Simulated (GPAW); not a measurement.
**S K ELNES/XANES of VS2 (P-3m1) from DFT**

What does one-electron theory with a core hole give for the S K edge of VS2 (P-3m1)?

Main program and level: GPAW 26.7.0; X-ray absorption from dipole matrix elements to empty bands, plane-wave PAW LDA.

Most raw output is cut from this account.

### 1. The starting structure

Symmetry: P-3m1, No. 164, trigonal system. The conventional cell has a = 3.270 Å, b = 3.270 Å, c = 5.933 Å, α = 90.00°, β = 90.00°, γ = 120.00°. Nearest to V lie 6 S at 2.36 Å. S has 3 V at 2.36 Å nearest. Farther neighbours and most contacts between anions are not listed.

### 2. The field without a hole

The ground state comes first: it tells whether the system has a gap, which decides how the excited electron is treated.

Input file scf.py:

```python
import numpy as np
from ase import Atoms
from ase.parallel import parprint, paropen
from gpaw import GPAW, PW, FermiDirac, Mixer, MixerDif, setup_paths
from gpaw.test import gen
setup_paths.insert(0, '.')
gen('S', name='nch1s', xcname='LDA', corehole=(1, 0, 0), write_xml=True)
from gpaw.mpi import world
world.barrier()

atoms = Atoms('V2S4',
    cell=[[1.63483261, 2.83161315, 0],
     [-1.63483261, 2.83161315, 5.93307177],
     [3.26966523, 0, 5.93307177]],
    scaled_positions=[[0, 0, 0],
     [0.5, 0.5, 0.5],
     [0.38031167, 0.286355, 0.95302167],
     [0.88031167, 0.786355, 0.45302167],
     [0.11968834, 0.213645, 0.54697833],
     [0.61968833, 0.713645, 0.04697833]],
    magmoms=[2.0, -2.0, 0.0, 0.0, 0.0, 0.0],
    pbc=True)
atoms.calc = calc = GPAW(legacy_gpaw=True, mode=PW(430), xc='LDA', setups={2: 'nch1s'},
    kpts={'size': (4, 4, 4), 'gamma': True}, occupations=FermiDirac(0.05),
    charge=0, mixer=MixerDif(0.05, 8, 50), maxiter=150,
    convergence={'density': 0.0001}, txt='scf.txt')
energy = atoms.get_potential_energy() + calc.get_reference_energy()
ef = calc.get_fermi_level()
out = dict(energy=energy, fermi=ef, forces=atoms.get_forces().tolist(), magmoms=atoms.get_magnetic_moments().tolist())
parprint(f'all-electron energy {energy:.4f} eV, Fermi level {ef:.4f} eV')
ev = np.array([[calc.get_eigenvalues(k, s) for k in range(len(calc.get_ibz_k_points()))] for s in range(calc.get_number_of_spins())])
out['homo'], out['lumo'], out['counts'] = ev[ev < ef].max(), ev[ev > ef].min(), sorted(set((ev < ef).sum((0, 2)).tolist()))
out['filled'] = (ev[:, 0] < ef).sum(1).tolist()
import json
with paropen('out.json', 'w') as f:
    json.dump(out, f)
```

Command:

```console
$ OMP_NUM_THREADS=1 mpirun -n 4 gpaw python scf.py
```

Elapsed: 70 s, on 4 MPI ranks of Intel Xeon Platinum 8175M at 2.50GHz (Skylake/Cascade Lake), shared host; peak memory 0.3 GiB.

The mesh shows no gap, so the system is treated as a metal and the core electron is put at the Fermi level (neutral cell).

### 3. Supercell without a hole, the energy reference

The photon energy needs a difference of total energies, so the cell and mesh of the coming hole run are first run without a hole.

Changes to scf.py since step 2:

```diff
@@ -10,16 +10,22 @@
 
-atoms = Atoms('V2S4',
-    cell=[[1.63483261, 2.83161315, 0],
-     [-1.63483261, 2.83161315, 5.93307177],
-     [3.26966523, 0, 5.93307177]],
+atoms = Atoms('V4S8',
+    cell=[[3.26966523, 5.6632263, 0],
+     [6.53933045, 0, 0],
+     [-3.26966523, 0, -5.93307177]],
     scaled_positions=[[0, 0, 0],
-     [0.5, 0.5, 0.5],
-     [0.38031167, 0.286355, 0.95302167],
-     [0.88031167, 0.786355, 0.45302167],
-     [0.11968834, 0.213645, 0.54697833],
-     [0.61968833, 0.713645, 0.04697833]],
-    magmoms=[2.0, -2.0, 0.0, 0.0, 0.0, 0.0],
+     [0.5, 0, 0],
+     [0.5, 0.5, 0],
+     [0, 0.5, 0],
+     [0.33333333, 0.713645, 0.76062333],
+     [0.83333333, 0.713645, 0.76062333],
+     [0.83333333, 0.213645, 0.76062333],
+     [0.33333333, 0.213645, 0.76062333],
+     [0.16666667, 0.786355, 0.23937667],
+     [0.66666667, 0.786355, 0.23937667],
+     [0.66666667, 0.286355, 0.23937667],
+     [0.16666667, 0.286355, 0.23937667]],
+    magmoms=[2.0, 2.0, -2.0, -2.0, 0.0, 0.0, 0.0, 0.0, 0.0, 0.0, 0.0, 0.0],
     pbc=True)
-atoms.calc = calc = GPAW(legacy_gpaw=True, mode=PW(430), xc='LDA', setups={2: 'nch1s'},
-    kpts={'size': (4, 4, 4), 'gamma': True}, occupations=FermiDirac(0.05),
+atoms.calc = calc = GPAW(legacy_gpaw=True, mode=PW(430), xc='LDA', setups={4: 'nch1s'},
+    kpts={'size': (3, 3, 3), 'gamma': True}, occupations=FermiDirac(0.1),
     charge=0, mixer=MixerDif(0.05, 8, 50), maxiter=150,
```

Run time: 1.9 min. Hardware: 4 MPI ranks; peak memory 0.43 GiB; 7.6 min of CPU time.

Reference energy: -189753.236 eV with the cores included.

### 4. Spectrum with XCH, S atom 3

The holes are 6.5 Å apart. In GPAW the data set carries the hole's charge, so charge=0 means a charged cell and charge=-1 a neutral one. The excited electron is kept in the cell, where it fills the lowest empty states and screens the hole. After the field has converged, empty bands are computed with the density fixed and the dipole matrix elements are summed.

The absorber has 3 V at 2.36 Å (pyramidal, site symmetry 3m).

Input file xas.py:

```python
import numpy as np
from ase import Atoms
from ase.parallel import parprint, paropen
from gpaw import GPAW, PW, FermiDirac, Mixer, MixerDif, setup_paths
from gpaw.test import gen
setup_paths.insert(0, '.')
gen('S', name='fch1s', xcname='LDA', corehole=(1, 0, 1), write_xml=True)
from gpaw.mpi import world
world.barrier()

atoms = Atoms('V4S8',
    cell=[[3.26966523, 5.6632263, 0],
     [6.53933045, 0, 0],
     [-3.26966523, 0, -5.93307177]],
    scaled_positions=[[0, 0, 0],
     [0.5, 0, 0],
     [0.5, 0.5, 0],
     [0, 0.5, 0],
     [0.33333333, 0.713645, 0.76062333],
     [0.83333333, 0.713645, 0.76062333],
     [0.83333333, 0.213645, 0.76062333],
     [0.33333333, 0.213645, 0.76062333],
     [0.16666667, 0.786355, 0.23937667],
     [0.66666667, 0.786355, 0.23937667],
     [0.66666667, 0.286355, 0.23937667],
     [0.16666667, 0.286355, 0.23937667]],
    magmoms=[2.0, 2.0, -2.0, -2.0, 0.0, 0.0, 0.0, 0.0, 0.0, 0.0, 0.0, 0.0],
    pbc=True)
atoms.calc = calc = GPAW(legacy_gpaw=True, mode=PW(430), xc='LDA', setups={4: 'fch1s'},
    kpts={'size': (3, 3, 3), 'gamma': True}, occupations=FermiDirac(0.1),
    charge=-1, mixer=MixerDif(0.05, 8, 50), maxiter=150,
    convergence={'density': 0.0001}, txt='scf.txt')
energy = atoms.get_potential_energy() + calc.get_reference_energy()
ef = calc.get_fermi_level()
out = dict(energy=energy, fermi=ef, forces=atoms.get_forces().tolist(), magmoms=atoms.get_magnetic_moments().tolist())
parprint(f'all-electron energy {energy:.4f} eV, Fermi level {ef:.4f} eV')
ev = np.array([[calc.get_eigenvalues(k, s) for k in range(len(calc.get_ibz_k_points()))] for s in range(calc.get_number_of_spins())])
out['homo'], out['lumo'], out['counts'] = ev[ev < ef].max(), ev[ev > ef].min(), sorted(set((ev < ef).sum((0, 2)).tolist()))
out['filled'] = (ev[:, 0] < ef).sum(1).tolist()

from ase.units import Ha
from gpaw.xas import dipole_matrix_elements
nb = int(calc.get_number_of_electrons() / 2) + 153
top, nb = nb, nb + 8 + nb // 12
nscf = calc.fixed_density(kpts={'size': (4, 4, 4), 'gamma': True}, nbands=nb,
    convergence={'bands': top, 'eigenstates': 1e-5}, maxiter=60, txt='nscf.txt')
cell = atoms.cell.array
ops = [cell.T @ U.T @ np.linalg.inv(cell.T) for U in nscf.wfs.kd.symmetry.op_scc]
E = np.arange(-6, 34, 0.1)
fwhm = np.interp(E, [4, 25], [0.9, 3.5])
Y, X, zero, highest = 0, 0, 1e9, 1e9
for spin in range(nscf.get_number_of_spins()):
    wfs = nscf.wfs
    A = dipole_matrix_elements(wfs.setups[4])
    eps = np.zeros((wfs.kd.nibzkpts, nb))
    d = np.zeros((3, A.shape[1], wfs.kd.nibzkpts, nb), complex)
    for kpt in wfs.kpt_u:
        if kpt.s == spin and 4 in kpt.P_ani:
            eps[kpt.k] = kpt.eps_n * Ha
            d[:, :, kpt.k] = (kpt.weight * wfs.nspins / 2) ** 0.5 * np.inner(A, kpt.P_ani[4])
    world.sum(eps)
    world.sum(d)
    T = np.einsum('amkn,bmkn->abkn', d, d.conj()).real
    T = sum(np.einsum('ai,ijkn,bj->abkn', R, T, R) for R in ops) / len(ops)
    empty = eps > ef
    zero, highest = min(zero, eps[empty].min()), min(highest, eps[:, top - 1].min())
    lines = [(eps, T, empty)] if spin == 0 else lines + [(eps, T, empty)]
for eps, T, empty in lines:
    f = np.einsum('aakn->akn', T).reshape(3, -1)
    x = eps.ravel() - zero
    w = np.interp(x, E, fwhm) / 2.35482
    g = np.exp(-0.5 * ((E[:, None] - x) / w) ** 2) / (w * (2 * np.pi) ** 0.5)
    Y = Y + (f * empty.ravel()) @ g.T
    X = X + (f * ~empty.ravel()) @ g.T
out.update(E=E.round(2).tolist(), xas=Y.tolist(), xes=X.tolist(), zero=zero, valid=highest - zero, nk=len(eps), nb=nb)
for i in range(0, len(E), 10):
    parprint(f'{E[i]:7.2f}', *(f'{v:10.3e}' for v in Y[:, i]))
import json
with paropen('out.json', 'w') as f:
    json.dump(out, f)
```

Command:

```console
$ OMP_NUM_THREADS=1 mpirun -n 4 gpaw python xas.py
```

The job ended after 9.7 min (4 MPI ranks; peak memory 0.86 GiB; 39 min of CPU time).

The S K spectrum, S atom 3, excited-electron core hole (neutral cell) (energy from the lowest empty level; intensity scaled to a mean of 1 over the first 20 eV; polarised curves are means over the symmetry-equivalent atoms):

```csv
E (eV),isotropic,ε ⊥ c,ε ∥ c
-2.00,0.00,0.00,0.00
-1.25,0.00,0.00,0.00
-0.50,0.09,0.10,0.05
0.25,1.28,1.59,0.67
1.00,1.21,1.32,1.00
1.75,0.77,0.86,0.60
2.50,2.21,2.40,1.83
3.25,1.01,0.82,1.37
4.00,0.06,0.03,0.11
4.75,0.01,0.01,0.03
5.50,0.13,0.09,0.23
6.25,0.44,0.32,0.68
7.00,0.86,0.69,1.19
7.75,1.26,1.12,1.54
8.50,1.47,1.39,1.64
9.25,1.48,1.44,1.54
10.00,1.42,1.45,1.34
10.75,1.42,1.50,1.27
11.50,1.41,1.52,1.21
12.25,1.26,1.38,1.02
13.00,1.04,1.14,0.83
13.75,0.87,0.95,0.71
14.50,0.77,0.80,0.73
15.25,0.76,0.72,0.84
16.00,0.81,0.73,0.96
16.75,0.90,0.83,1.04
17.50,0.99,0.94,1.08
18.25,1.02,1.00,1.06
19.00,1.04,1.05,1.02
19.75,1.09,1.12,1.02
20.50,1.14,1.18,1.06
21.25,1.16,1.20,1.06
22.00,1.12,1.17,1.03
22.75,1.05,1.09,0.97
23.50,0.97,0.99,0.91
24.25,0.87,0.89,0.84
25.00,0.80,0.81,0.76
25.75,0.75,0.76,0.71
26.50,0.74,0.76,0.69
27.25,0.75,0.78,0.69
28.00,0.77,0.80,0.69
28.75,0.78,0.81,0.70
29.50,0.77,0.80,0.72
30.25,0.78,0.79,0.76
31.00,0.81,0.79,0.84
31.75,0.86,0.82,0.95
```

Main maxima below 24 eV (height): 0.6 eV (1.72), 2.5 eV (2.21), 8.9 eV (1.49) and 21.1 eV (1.16). A K edge sees empty p states; the first features are S p mixed into the empty d states of the V neighbours, and the broad ones above probably into the cations' higher empty bands.

The total-energy difference is 2456.23 eV. The functional leaves an error in such absolute values: in the free atom LDA prices this hole 9.1 eV below PBE (computed apart), and PBE is itself good to a few eV.

### 5. Results

```yaml
absorber_and_edge: S K, atom 3 of the ground-state input (counted from 1)
surroundings: 3 V at 2.36 Å (pyramidal, site symmetry 3m)
highest_intensity_below_16_ev: 2.5 eV above the zero, height 2.21
photon_energy_of_the_zero_spin_polarised_hole_raw: 2456.2 eV (LDA puts this hole about 9 eV below PBE, itself good to a few eV)
```

The S K edge of atom 3, with 3 V at 2.36 Å (pyramidal, site symmetry 3m), has its highest intensity of the first 16 eV at 2.5 eV above the zero, near 2459 eV in photon energy (LDA puts this hole about 9 eV below PBE, itself good to a few eV), 2.2 times the mean level of the first 20 eV (Gaussian full width 0.9 eV up to 4 eV, rising linearly to 3.5 eV at 25 eV). At the S K edge of atom 3 polarisation matters most near 0.5 eV, where the curves differ by 1.1 on this scale. 1 further run of this session is left out of this account as redundant. The hole lies in one spin channel, while the script sums the empty states of both and takes the lower zero; where the two channels are split, this blurs and shifts the curve. The unit cell's mesh shows no gap over 0.35 eV. That is right for a metallic compound; for a small-gap or correlated insulator it would be the fault of the functional or of the assumed magnetic order, and the hole would be screened too well. The starting moments shrank to 0.00 μB or less, so this is hardly a magnetic state. The mesh is coarse (0.31 Å⁻¹ between points), so small maxima may be mesh ripples. Lifetime broadening is put in by hand, and intensities beyond about 20 eV depend on it and on the partial waves. The structure is a computed Materials Project entry and may be a hypothetical form.

[Logs are printed without paths, hosts, clocks, repeated set-up lines and the standing remarks that a program may print on its own settings, such as how far it seeks lower states.]

[Hosts, paths, dates, database ids (printed as entryN), source tags and the programs' standing remarks are cut or masked in the printed files.]

[Lists of maxima count a maximum above −3 eV only where it reaches 4 % of the highest in the window and stands out from its surroundings by 2 % of it (1.5 % where it reaches 55 %); shoulders and weaker maxima are passed over, and of the rest the first, up to two pre-edge ones and the few strongest are named.]
